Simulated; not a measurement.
**Charge state −1 of N_F in LiF (Fm-3m)**

Aim: the structure, spin and electronic states of N_F in LiF (Fm-3m) with charge −1. The model is a cell of 54 host atoms with 1 F taken out and 1 N put in.

Method: plane-wave PAW DFT, PBEsol; relaxation and single points of a defect supercell at fixed charge in a uniform background.

### Step 1. The starting structure

The cell holds 54 atoms: 27 Li, 26 F and 1 N. Cell: a = 8.499 Å, b = 8.499 Å, c = 8.499 Å, α = 60.0°, β = 60.0°, γ = 60.0°. It derives from LiF (space group Fm-3m). Nearest the centre at fractional (0.500, 0.500, 0.500): N28 at 0.00 Å, Li29 at 2.00 Å, Li35 at 2.00 Å, Li51 at 2.00 Å, Li47 at 2.00 Å, Li45 at 2.00 Å, Li33 at 2.00 Å, F12 at 2.83 Å. The cell carries charge −1.

Known beforehand: the electronic dielectric constant, 2.09, and the static one, 9.46, from a response run on this crystal (DFPT, PBEsol) at that run's own cell.

The cell's shortest repeat is 8.5 Å.

Spin is on, and the cell's moment is fixed at 1 μB.

### Step 2. Relaxing the atoms, PBEsol

Each atom starts 0.05 Å or so off its site in a random direction: a symmetric start keeps its symmetry, and would miss off-centre moves and Jahn–Teller distortions. Forces are taken at one point at (¼, ¼, ¼). The cell holds 1 electron more than the neutral one, with a uniform background that keeps it neutral on the whole. The electron count is odd, so at least one spin is unpaired; this run locks the moment at 1 μB.

The input, qm1_M1.relax/input.yaml:

```yaml
crystal:
  lattice:
    - [0.0, 6.00988155, 6.00988155]
    - [6.00988155, 0.0, 6.00988155]
    - [6.00988155, 6.00988155, 0.0]
  atoms:
    - { symbol: Li, position: [0.0, 0.0, 0.0] }
    - { symbol: F, position: [0.16666667, 0.16666667, 0.16666667] }
    - { symbol: Li, position: [0.0, 0.0, 0.33333333] }
    - { symbol: F, position: [0.16666667, 0.16666667, 0.5] }
    - { symbol: Li, position: [0.0, 0.0, 0.66666667] }
    - { symbol: F, position: [0.16666667, 0.16666667, 0.83333333] }
    - { symbol: Li, position: [0.0, 0.33333333, 0.0] }
    - { symbol: F, position: [0.16666667, 0.5, 0.16666667] }
    - { symbol: Li, position: [0.0, 0.33333333, 0.33333333] }
    - { symbol: F, position: [0.16666667, 0.5, 0.5] }
    - { symbol: Li, position: [0.0, 0.33333333, 0.66666667] }
    - { symbol: F, position: [0.16666667, 0.5, 0.83333333] }
    - { symbol: Li, position: [0.0, 0.66666667, 0.0] }
    - { symbol: F, position: [0.16666667, 0.83333333, 0.16666667] }
    - { symbol: Li, position: [0.0, 0.66666667, 0.33333333] }
    - { symbol: F, position: [0.16666667, 0.83333333, 0.5] }
    - { symbol: Li, position: [0.0, 0.66666667, 0.66666667] }
    - { symbol: F, position: [0.16666667, 0.83333333, 0.83333333] }
    - { symbol: Li, position: [0.33333333, 0.0, 0.0] }
    - { symbol: F, position: [0.5, 0.16666667, 0.16666667] }
    - { symbol: Li, position: [0.33333333, 0.0, 0.33333333] }
    - { symbol: F, position: [0.5, 0.16666667, 0.5] }
    - { symbol: Li, position: [0.33333333, 0.0, 0.66666667] }
    - { symbol: F, position: [0.5, 0.16666667, 0.83333333] }
    - { symbol: Li, position: [0.33333333, 0.33333333, 0.0] }
    - { symbol: F, position: [0.5, 0.5, 0.16666667] }
    - { symbol: Li, position: [0.33333333, 0.33333333, 0.33333333] }
    - { symbol: "N", position: [0.5, 0.5, 0.5] }
    - { symbol: Li, position: [0.33333333, 0.33333333, 0.66666667] }
    - { symbol: F, position: [0.5, 0.5, 0.83333333] }
    - { symbol: Li, position: [0.33333333, 0.66666667, 0.0] }
    - { symbol: F, position: [0.5, 0.83333333, 0.16666667] }
    - { symbol: Li, position: [0.33333333, 0.66666667, 0.33333333] }
    - { symbol: F, position: [0.5, 0.83333333, 0.5] }
    - { symbol: Li, position: [0.33333333, 0.66666667, 0.66666667] }
    - { symbol: F, position: [0.5, 0.83333333, 0.83333333] }
    - { symbol: Li, position: [0.66666667, 0.0, 0.0] }
    - { symbol: F, position: [0.83333333, 0.16666667, 0.16666667] }
    - { symbol: Li, position: [0.66666667, 0.0, 0.33333333] }
    - { symbol: F, position: [0.83333333, 0.16666667, 0.5] }
    - { symbol: Li, position: [0.66666667, 0.0, 0.66666667] }
    - { symbol: F, position: [0.83333333, 0.16666667, 0.83333333] }
    - { symbol: Li, position: [0.66666667, 0.33333333, 0.0] }
    - { symbol: F, position: [0.83333333, 0.5, 0.16666667] }
    - { symbol: Li, position: [0.66666667, 0.33333333, 0.33333333] }
    - { symbol: F, position: [0.83333333, 0.5, 0.5] }
    - { symbol: Li, position: [0.66666667, 0.33333333, 0.66666667] }
    - { symbol: F, position: [0.83333333, 0.5, 0.83333333] }
    - { symbol: Li, position: [0.66666667, 0.66666667, 0.0] }
    - { symbol: F, position: [0.83333333, 0.83333333, 0.16666667] }
    - { symbol: Li, position: [0.66666667, 0.66666667, 0.33333333] }
    - { symbol: F, position: [0.83333333, 0.83333333, 0.5] }
    - { symbol: Li, position: [0.66666667, 0.66666667, 0.66666667] }
    - { symbol: F, position: [0.83333333, 0.83333333, 0.83333333] }
  host:
    repeats: [3, 3, 3]
    atoms:
      - { symbol: Li, position: [0.0, 0.0, 0.0] }
      - { symbol: F, position: [0.5, 0.5, 0.5] }
total_charge: -1
basis:
  ecutwfc: 420
  xc_grid: 2
hamiltonian:
  xc: pbesol
  pseudopotentials: { kind: paw, paw: { folder: soft_1 }, xc_functional: pbe }
kpoints:
  mp_grid: { grid: [1, 1, 1], shift: [0.25, 0.25, 0.25] }
magnetization:
  spin_polarized: true
  initial_magnetization: 1
  spin_locking: { lock_magnetization: hard }
scf:
  occupations: { method: fixed }
  max_iter: 60
output:
  forces: true
  charged_corrections:
    epsilon: 2.09
    static_epsilon: 9.46
    defect_position: [0.5, 0.5, 0.5]
relax:
  f_tol: 0.02
  max_steps: 80
  random_displacement: { amplitude: 0.05, seed: 1662 }
checkpoint:
  write: "../qm1_M1.relax.run"
  compress: false
  write_wavefunctions: true
  write_every: 100000
```

Run with:

```console
> dft run input.yaml --threads 4 --pin off --max-ram 7536MiB --backend cpu --events-out ev --progress --plain --runs-dir out
```

Numbers of over 12 decimals in the logs are rounded to 6 here.

Output:

```text
[... repeated set-up lines and file paths are left out, and long positions are rounded to six places ...]
Engine: dft, aarch64-unknown-linux-gnu
Pseudopotentials: kind: paw
Pseudopotential: Li, paw, valence charge 3, recommended cutoff 420 eV (normal), soft_1/Li.paw
Pseudopotential: F, paw, valence charge 7, recommended cutoff 420 eV (normal), soft_1/F.paw
Pseudopotential: N, paw, valence charge 5, recommended cutoff 420 eV (normal), soft_1/N.paw
Functional definition: PBEsol
  exchange = pbesol_x
  correlation = pbesol_c
Crystal: 54 atoms, lattice volume = 434.138 Å³
Basis set: ecut = 420 eV, 8441 PW (Γ), exchange–correlation on 120×120×120 points (8 copies of the dense FFT grid, shifted against one another)
Bands: 189, of which v1, the nominal top of the filled ones, is band 135 counted from 1 (134 counted from 0)
Symmetry: 1 space group operations
k-points: 1
Non-local potential: Li, projectors of the file, l = 0: 3, l = 1: 2, l = 2: 1
Non-local potential: F, projectors of the file, l = 0: 2, l = 1: 2, l = 2: 1
Non-local potential: N, projectors of the file, l = 0: 2, l = 1: 2, l = 2: 1
PAW form: soft (Blöchl's): semilocal exchange-correlation on the pseudo side does not see the compensation charge
PAW frozen core: F, regenerated for the run's functional, and the local potential with it (the file was generated under x = pbe(κ = 0.804, μ = 0.219515), c = pbe(β = 0.066725))
PAW frozen core: N, regenerated for the run's functional, and the local potential with it (the file was generated under x = pbe(κ = 0.804, μ = 0.219515), c = pbe(β = 0.066725))
PAW one-centre angular grid: Li, 110 points (default); XC on 64 Gauss nodes
PAW one-centre angular grid: F, 110 points (default); XC on 64 Gauss nodes
PAW one-centre angular grid: N, 110 points (default); XC on 64 Gauss nodes
Initial density: superposition of atomic densities (chi_scale 0.1, normalization cell, long waves kept (reshape's long-wave potential 0.31 eV rms))
Starting moments: Σ|m| = 1 μB on 54 of 54 sites
Initial wavefunctions: pseudopotential atomic-orbital guess
Functional: x = pbesol(κ = 0.804, μ = 0.123457), c = pbesol(β = 0.046)
SCF iter   1: F=—  HF=-26752.286806 eV  |F-HF|=—  |Δ(HF+E_count)|=         —  Δρ=5.60e-2 (↑4.86e-2 ↓5.60e-2)  dr2=6.41e1  dr2_m=3.48e-1  M=1.000 μB ∫|m|=1.030 μB  β_m=0.30  ethr=3.10e-3  ⟨swp⟩=4.0  Hψ=1227  notcnv=0  defer=90
preconditioner: auto → Resta (q_TF=auto, 2.519 Å⁻¹)  ε∞=2.9  [insulator: Δε(μ)=0.065 eV  Ē_g=19.212 eV  n_scr=112 (ndim 8)  ℏωp=26.1 eV  f_vac=0.000  ε∞_Penn≈2.9]
spin=Collinear: Resta preconditioning applied to the charge; magnetization (m = ρ↑ − ρ↓) channel mixes plain (no charge-response kernel on spin).
SCF iter   2: F=—  HF=-26742.335038 eV  |F-HF|=—  |Δ(HF+E_count)|=    9.95e0  Δρ=2.89e-2 (↑2.38e-2 ↓2.89e-2)  dr2=8.50e0  dr2_m=6.00e-1  M=1.000 μB ∫|m|=1.077 μB  β_m=0.35  ethr=3.10e-3  ⟨swp⟩=2.5  Hψ=573  notcnv=0  defer=99
SCF iter   3: F=—  HF=-26742.438707 eV  |F-HF|=—  |Δ(HF+E_count)|=   1.04e-1  Δρ=1.82e-2 (↑1.45e-2 ↓1.82e-2)  dr2=3.23e0  dr2_m=2.32e-1  M=1.000 μB ∫|m|=1.069 μB  β_m=0.55  ethr=3.10e-3  ⟨swp⟩=2.0  Hψ=398  notcnv=0  defer=105
SCF iter   4: F=—  HF=-26742.461768 eV  |F-HF|=—  |Δ(HF+E_count)|=   2.31e-2  Δρ=4.63e-3 (↑4.39e-3 ↓4.63e-3)  dr2=2.75e-1  dr2_m=4.66e-3  M=1.000 μB ∫|m|=1.079 μB  β_m=0.53  ethr=1.20e-3  ⟨swp⟩=2.0  Hψ=563  notcnv=0  defer=103
SCF iter   5: F=—  HF=-26742.413814 eV  |F-HF|=—  |Δ(HF+E_count)|=   4.80e-2  Δρ=1.62e-3 (↑1.34e-3 ↓1.62e-3)  dr2=2.15e-2  dr2_m=6.06e-4  M=1.000 μB ∫|m|=1.084 μB  β_m=0.76  ethr=1.02e-4  ⟨swp⟩=2.0  Hψ=574  notcnv=0  defer=105
SCF iter   6: F=—  HF=-26742.424789 eV  |F-HF|=—  |Δ(HF+E_count)|=   1.10e-2  Δρ=5.18e-4 (↑4.17e-4 ↓5.18e-4)  dr2=2.29e-3  dr2_m=1.38e-4  M=1.000 μB ∫|m|=1.084 μB  β_m=0.75  ethr=8.00e-6  ⟨swp⟩=2.0  Hψ=571  notcnv=0  defer=105
SCF iter   7: F=—  HF=-26742.425360 eV  |F-HF|=—  |Δ(HF+E_count)|=   5.71e-4  Δρ=3.05e-4 (↑1.58e-4 ↓3.05e-4)  dr2=4.82e-4  dr2_m=7.98e-5  M=1.000 μB ∫|m|=1.084 μB  β_m=0.73  ethr=8.51e-7  ⟨swp⟩=2.0  Hψ=505  notcnv=0  defer=105
SCF iter   8: F=—  HF=-26742.425338 eV  |F-HF|=—  |Δ(HF+E_count)|=   2.18e-5  Δρ=1.99e-4 (↑5.27e-5 ↓1.99e-4)  dr2=1.17e-4  dr2_m=4.78e-5  M=1.000 μB ∫|m|=1.084 μB  β_m=0.86  ethr=1.79e-7  ⟨swp⟩=2.0  Hψ=500  notcnv=0  defer=105
SCF iter   9: F=—  HF=-26742.425407 eV  |F-HF|=—  |Δ(HF+E_count)|=   6.92e-5  Δρ=1.47e-4 (↑4.00e-5 ↓1.47e-4)  dr2=5.48e-5  dr2_m=2.35e-5  M=1.000 μB ∫|m|=1.083 μB  β_m=0.93  ethr=4.36e-8  ⟨swp⟩=2.5  Hψ=517  notcnv=0  defer=105
SCF iter  10: F=—  HF=-26742.425436 eV  |F-HF|=—  |Δ(HF+E_count)|=   2.86e-5  Δρ=1.28e-4 (↑4.58e-5 ↓1.28e-4)  dr2=4.82e-5  dr2_m=1.66e-5  M=1.000 μB ∫|m|=1.083 μB  β_m=0.97  ethr=2.04e-8  ⟨swp⟩=2.5  Hψ=488  notcnv=0  defer=105
SCF iter  11: F=—  HF=-26742.425491 eV  |F-HF|=—  |Δ(HF+E_count)|=   5.53e-5  Δρ=7.05e-5 (↑4.91e-5 ↓7.05e-5)  dr2=3.45e-5  dr2_m=2.26e-6  M=1.000 μB ∫|m|=1.083 μB  β_m=0.88  ethr=1.79e-8  ⟨swp⟩=3.0  Hψ=597  notcnv=0  defer=105
SCF iter  12: F=—  HF=-26742.425489 eV  |F-HF|=—  |Δ(HF+E_count)|=   1.94e-6  Δρ=1.86e-5 (↑1.86e-5 ↓1.73e-5)  dr2=2.98e-6  dr2_m=4.58e-7  M=1.000 μB ∫|m|=1.083 μB  β_m=0.89  ethr=3.72e-9  ⟨swp⟩=2.0  Hψ=905  notcnv=0
SCF iter  13: F=-26742.425490 eV  HF=-26742.425490 eV  |F-HF|=1.85e-7  |Δ(HF+E_count)|=   5.91e-7  Δρ=9.40e-6 (↑6.18e-6 ↓9.40e-6)  dr2=4.85e-7  dr2_m=7.24e-8  M=1.000 μB ∫|m|=1.083 μB  ethr=1.11e-9  ⟨swp⟩=4.0  Hψ=822  notcnv=0
SCF 1 converged in 13 iterations: F = -26742.425490 eV  dr2 = 4.85e-7
  greatest PAW one-centre occupation: 1.000 electrons in one spin orbital (limit 2), on the Li atom at site 50 (counted from 0), in its partial waves of l = 0
relax step   1: F+E_penalty+E_count = -26742.42548960 eV  Δ(F+E_penalty+E_count) = +0.000e0 eV  max|allowed force component| = 1.037e0 eV/Å  Δτ_max = 0.0000 Å  (13 SCF iters, dr2 threshold 1.00e-5 eV, accepted)
[... the SCF cycles and remarks between the steps are left out from here to the last step ...]
relax step   2: F+E_penalty+E_count = -26743.12181234 eV  Δ(F+E_penalty+E_count) = -6.963e-1 eV  max|allowed force component| = 4.976e-1 eV/Å  Δτ_max = 0.0815 Å  (7 SCF iters, dr2 threshold 6.72e-5 eV, accepted)
relax step   3: F+E_penalty+E_count = -26743.38353043 eV  Δ(F+E_penalty+E_count) = -2.617e-1 eV  max|allowed force component| = 1.099e-1 eV/Å  Δτ_max = 0.0768 Å  (10 SCF iters, dr2 threshold 1.55e-5 eV, accepted)
relax step   4: F+E_penalty+E_count = -26743.39226292 eV  Δ(F+E_penalty+E_count) = -8.732e-3 eV  max|allowed force component| = 5.666e-2 eV/Å  Δτ_max = 0.0240 Å  (10 SCF iters, dr2 threshold 7.55e-7 eV, accepted)
relax step   5: F+E_penalty+E_count = -26743.39540523 eV  Δ(F+E_penalty+E_count) = -3.142e-3 eV  max|allowed force component| = 1.396e-2 eV/Å  Δτ_max = 0.0145 Å  (10 SCF iters, accepted)
SCF iter   1: F=—  HF=-26743.395163 eV  |F-HF|=—  |Δ(HF+E_count)|=         —  Δρ=2.53e-4 (↑1.53e-4 ↓2.53e-4)  dr2=2.97e-4  dr2_m=3.56e-5  M=1.000 μB ∫|m|=1.083 μB  β_m=0.30  ethr=1.24e-6  ⟨swp⟩=4.0  Hψ=689  notcnv=0  defer=105
SCF iter   2: F=—  HF=-26743.395212 eV  |F-HF|=—  |Δ(HF+E_count)|=   4.86e-5  Δρ=1.93e-4 (↑1.08e-4 ↓1.93e-4)  dr2=1.65e-4  dr2_m=2.36e-5  M=1.000 μB ∫|m|=1.083 μB  β_m=0.65  ethr=1.10e-7  ⟨swp⟩=1.5  Hψ=476  notcnv=0  defer=92
SCF iter   3: F=—  HF=-26743.395264 eV  |F-HF|=—  |Δ(HF+E_count)|=   5.23e-5  Δρ=5.20e-5 (↑2.15e-5 ↓5.20e-5)  dr2=9.54e-6  dr2_m=3.12e-6  M=1.000 μB ∫|m|=1.083 μB  β_m=0.67  ethr=6.13e-8  ⟨swp⟩=2.0  Hψ=513  notcnv=0  defer=92
SCF iter   4: F=—  HF=-26743.395830 eV  |F-HF|=—  |Δ(HF+E_count)|=   5.66e-4  Δρ=3.59e-5 (↑1.16e-5 ↓3.59e-5)  dr2=2.96e-6  dr2_m=1.55e-6  M=1.000 μB ∫|m|=1.083 μB  β_m=0.83  ethr=3.55e-9  ⟨swp⟩=2.0  Hψ=449  notcnv=0  defer=92
SCF iter   5: F=—  HF=-26743.395834 eV  |F-HF|=—  |Δ(HF+E_count)|=   3.51e-6  Δρ=1.51e-5 (↑8.93e-6 ↓1.51e-5)  dr2=1.08e-6  dr2_m=1.64e-7  M=1.000 μB ∫|m|=1.083 μB  β_m=0.86  ethr=1.10e-9  ⟨swp⟩=2.5  Hψ=595  notcnv=0  defer=92
SCF iter   6: F=—  HF=-26743.395834 eV  |F-HF|=—  |Δ(HF+E_count)|=   1.75e-7  Δρ=5.50e-6 (↑5.50e-6 ↓5.45e-6)  dr2=3.46e-7  dr2_m=4.46e-9  M=1.000 μB ∫|m|=1.083 μB  β_m=0.78  ethr=4.02e-10  ⟨swp⟩=2.5  Hψ=510  notcnv=0  defer=92
SCF iter   7: F=-26743.395834 eV  HF=-26743.395834 eV  |F-HF|=7.68e-9  |Δ(HF+E_count)|=   5.34e-8  Δρ=1.11e-6 (↑9.48e-7 ↓1.11e-6)  dr2=1.33e-8  dr2_m=4.95e-10  M=1.000 μB ∫|m|=1.083 μB  ethr=3.72e-11  ⟨swp⟩=1.5  Hψ=842  notcnv=0
SCF 6 converged in 7 iterations: F = -26743.395834 eV  dr2 = 1.33e-8
relax step   6: F+E_penalty+E_count = -26743.39583377 eV  Δ(F+E_penalty+E_count) = -4.285e-4 eV  max|allowed force component| = 9.761e-3 eV/Å  Δτ_max = 0.0035 Å  (7 SCF iters, accepted)
NSCF: frozen V_eff on 1 k-points
the band table was solved once a step of the walk had ended and its energy, with any forces and stress, was formed, with the checks that follow a solve (1809 applications of the Hamiltonian). They found nothing against the state; [...]
SCF converged after 7 iterations
Stability checked in part: among states of this total moment the steps that led to this state did not find it unstable. No probe was made; neither looks for a lower state of another moment (fixed_total_moment; see scf.lower_state_search)
Magnetization: 1.0000 μB (135.0000 up, 134.0000 down)
Absolute magnetization: 1.0815 μB (∫|ρ↑−ρ↓|, with the PAW one-centre terms)
Spin contamination: 0.0029 ħ² per cell (⟨S²⟩ above its minimum at these occupations)
Per-site moments (μB) at R_I (Å): [(2.3295934925618583e-6, 0.822528), (-3.745236707192089e-5, 0.823522), (-9.688845438269952e-6, 0.799526), [... 51 left out ...]
Free energy (F): -26743.395834 eV
Harris-Foulkes:  -26743.395834 eV  (|F-HF|=7.68e-9)
Internal energy: -26743.395834 eV  (E = F + TS)
E sigma→0 (E₀):  -26743.395834 eV
Fermi energy:    5.672764 (↑ 5.217587, ↓ 5.672764) eV
--- Per-component energies (eV) ---
  E_band       = -3100.804989
  E_kinetic    = 5768.122335
  E_local      = -17170.513531  (includes V_loc(G=0)·N_el)
  E_nonlocal   = 1792.523393
  E_hartree    = 5926.877722
  E_xc         = -2308.512969
  E_vxc        = -2981.400350  (∫ρ·V_xc dr)
  E_paw        = -5891.664211  (= ΣΔE_a)
  E_vpaw       = -2363.316654  (= ΣTr[D̂ρ^β])
  E_aug_tail   = 0.026480  (compensation charges beyond the density's cutoff)
  E_ewald      = -14861.386659
  E_core_change = 1.131608  (= ΣΔE_core)
  E_smearing   = -0.000000  (= −TS)
  E_closure    = 0.000000  (closes the sum)
  E_deformation_potential = -15.827212  (in the stress; not in F)
  Σ components = -26743.395834   (vs F -26743.395834, Δ=0.00e0)
--- Forces (eV/Å), atoms counted from 1 ---
  atom   1  Li     0.00007809     0.00126384    -0.00139782
  atom   2  F      0.00162883    -0.00120138    -0.00241574
  [... 7 atoms left out ...]
  atom  10  F      0.00188718    -0.00292454    -0.00339661
  [... 13 atoms left out ...]
  atom  24  F      0.00220812     0.00192971    -0.00062501
  [... 3 atoms left out ...]
  atom  28  N      0.00115985    -0.00069306     0.00164151
  atom  29  Li    -0.00386714     0.00580794     0.00269919
  [... 2 atoms left out ...]
  atom  32  F      0.00006509    -0.00254670     0.00148678
  atom  33  Li    -0.00174388    -0.00389178     0.00525569
  [... 1 atom left out ...]
  atom  35  Li     0.00419100     0.00178747     0.00457486
  [... 9 atoms left out ...]
  atom  45  Li    -0.00178567    -0.00021687    -0.00430872
  [... 1 atom left out ...]
  atom  47  Li     0.00037808     0.00168670    -0.00741868
  [... 3 atoms left out ...]
  atom  51  Li     0.00156328    -0.00557647    -0.00202349
  [... 3 atoms left out ...]
  max |Σ_I F_I| component: 1.43e-5 eV/Å
--- Charged-cell corrections in eV (Makov–Payne, q = -1.000 e, ε = 9.460) ---
  F (periodic)     = -26743.395834  (uncorrected; the corrections below are reported, never added to it)
  E_corr1          = +0.290309  (monopole, q²α_M/2εL)
  F Makov-Payne    = -26743.105524  (F + E_corr1; no measured alignment; for a localised charge, not one spread in a band: unchecked)
  no potential alignment in this run, which stands beside a crystal: run the host's input off dft write-host-input, and read the two finished runs by dft place-levels (neither reads a slab, a wire or a sheet, whose cell leaves a vacuum)
--- Band table (eV) ---
  k-point 0 ↑: bands = ["-39.3447", "-39.3337", "-39.3285", "-39.3162", [... 181 left out ...] "18.3712", "18.4085", "18.9350", "19.1307"]
  k-point 0 ↓: bands = ["-39.3447", "-39.3338", "-39.3286", "-39.3163", [... 181 left out ...] "18.4073", "18.4386", "18.9564", "19.1381"]
--- Relaxed structure (6 steps of the walk, 6 accepted, 0 SCFs on fresh bases) ---
  F+E_penalty+E_count = -26743.39583377 eV   max|allowed force component| = 9.761e-3 eV/Å
  atoms:
    - { symbol: Li, position: [-0.000584, 0.000437, 7.260891575180653e-5] }
    - { symbol: F, position: [0.166879, 0.167398, 0.165183] }
    [... 7 atoms left out ...]
    - { symbol: F, position: [0.155677, 0.500365, 0.500129] }
    [... 13 atoms left out ...]
    - { symbol: F, position: [0.499502, 0.162052, 0.838156] }
    [... 3 atoms left out ...]
    - { symbol: N, position: [0.499442, 0.500230, 0.500188] }
    - { symbol: Li, position: [0.338260, 0.340482, 0.651506] }
    [... 2 atoms left out ...]
    - { symbol: F, position: [0.499317, 0.838541, 0.162184] }
    - { symbol: Li, position: [0.330694, 0.659684, 0.348212] }
    [... 1 atom left out ...]
    - { symbol: Li, position: [0.339354, 0.668361, 0.652819] }
    [... 9 atoms left out ...]
    - { symbol: Li, position: [0.659453, 0.332314, 0.347339] }
    [... 1 atom left out ...]
    - { symbol: Li, position: [0.668239, 0.341087, 0.652109] }
    [... 3 atoms left out ...]
    - { symbol: Li, position: [0.660349, 0.660288, 0.348918] }
    [... 3 atoms left out ...]
```

It took 66 s on 4 threads of Arm Neoverse V1, shared host; peak memory 1.2 GiB; 4.2 min of CPU time.

Step by step:

| step | energy less that of the first step (eV) | largest force component (eV/Å) |
| --- | --- | --- |
| 1 | 0.0000 | 1.0372 |
| 2 | -0.6963 | 0.4976 |
| 3 | -0.9580 | 0.1099 |
| 4 | -0.9668 | 0.0567 |
| 5 | -0.9699 | 0.0140 |
| 6 | -0.9703 | 0.0098 |

The atoms that moved most (Å, from the sites as typed, ahead of the random displacement, the mean shift of all atoms taken out):

| atom | dx | dy | dz | length |
| --- | --- | --- | --- | --- |
| Li51 | 0.052 | 0.058 | -0.075 | 0.108 |
| Li29 | -0.051 | -0.059 | 0.074 | 0.107 |
| Li33 | 0.044 | 0.076 | -0.056 | 0.105 |
| Li47 | -0.044 | -0.075 | 0.057 | 0.104 |
| Li35 | -0.076 | -0.044 | 0.048 | 0.100 |
| Li45 | 0.075 | 0.044 | -0.048 | 0.099 |
| F40 | -0.064 | 0.064 | 0.001 | 0.090 |
| F16 | 0.063 | -0.063 | -0.001 | 0.089 |

The largest force component ends at 0.0098 eV/Å, within the tolerance of 0.02 eV/Å. The energy fell by 0.97 eV, counted from the randomly displaced start.

Neighbours of N28 at the end:

| atom | distance (Å) |
| --- | --- |
| Li45 | 1.929 |
| Li47 | 1.929 |
| Li33 | 1.929 |
| Li35 | 1.929 |
| Li29 | 1.930 |
| Li51 | 1.931 |
| F24 | 2.873 |
| F32 | 2.874 |
| F12 | 2.879 |
| F44 | 2.879 |
| F26 | 2.885 |
| F30 | 2.885 |
| F46 | 2.921 |
| F10 | 2.921 |
| F22 | 2.922 |
| F34 | 2.922 |

(Continued in part 2 of 2.)

[Logs are printed without paths, hosts, clocks, repeated set-up lines and the standing remarks that a program may print on its own settings, such as how far it seeks lower states.]

[Hosts, paths, dates, database ids (printed as entryN), source tags and the programs' standing remarks are cut or masked in the printed files.]

[A defect's name tells the site on which it was built; relaxed atoms can leave that site.]

[For some hosts the program warned that the k-mesh of the response run may be too coarse for force constants and the static dielectric constant; such warnings are not shown here.]
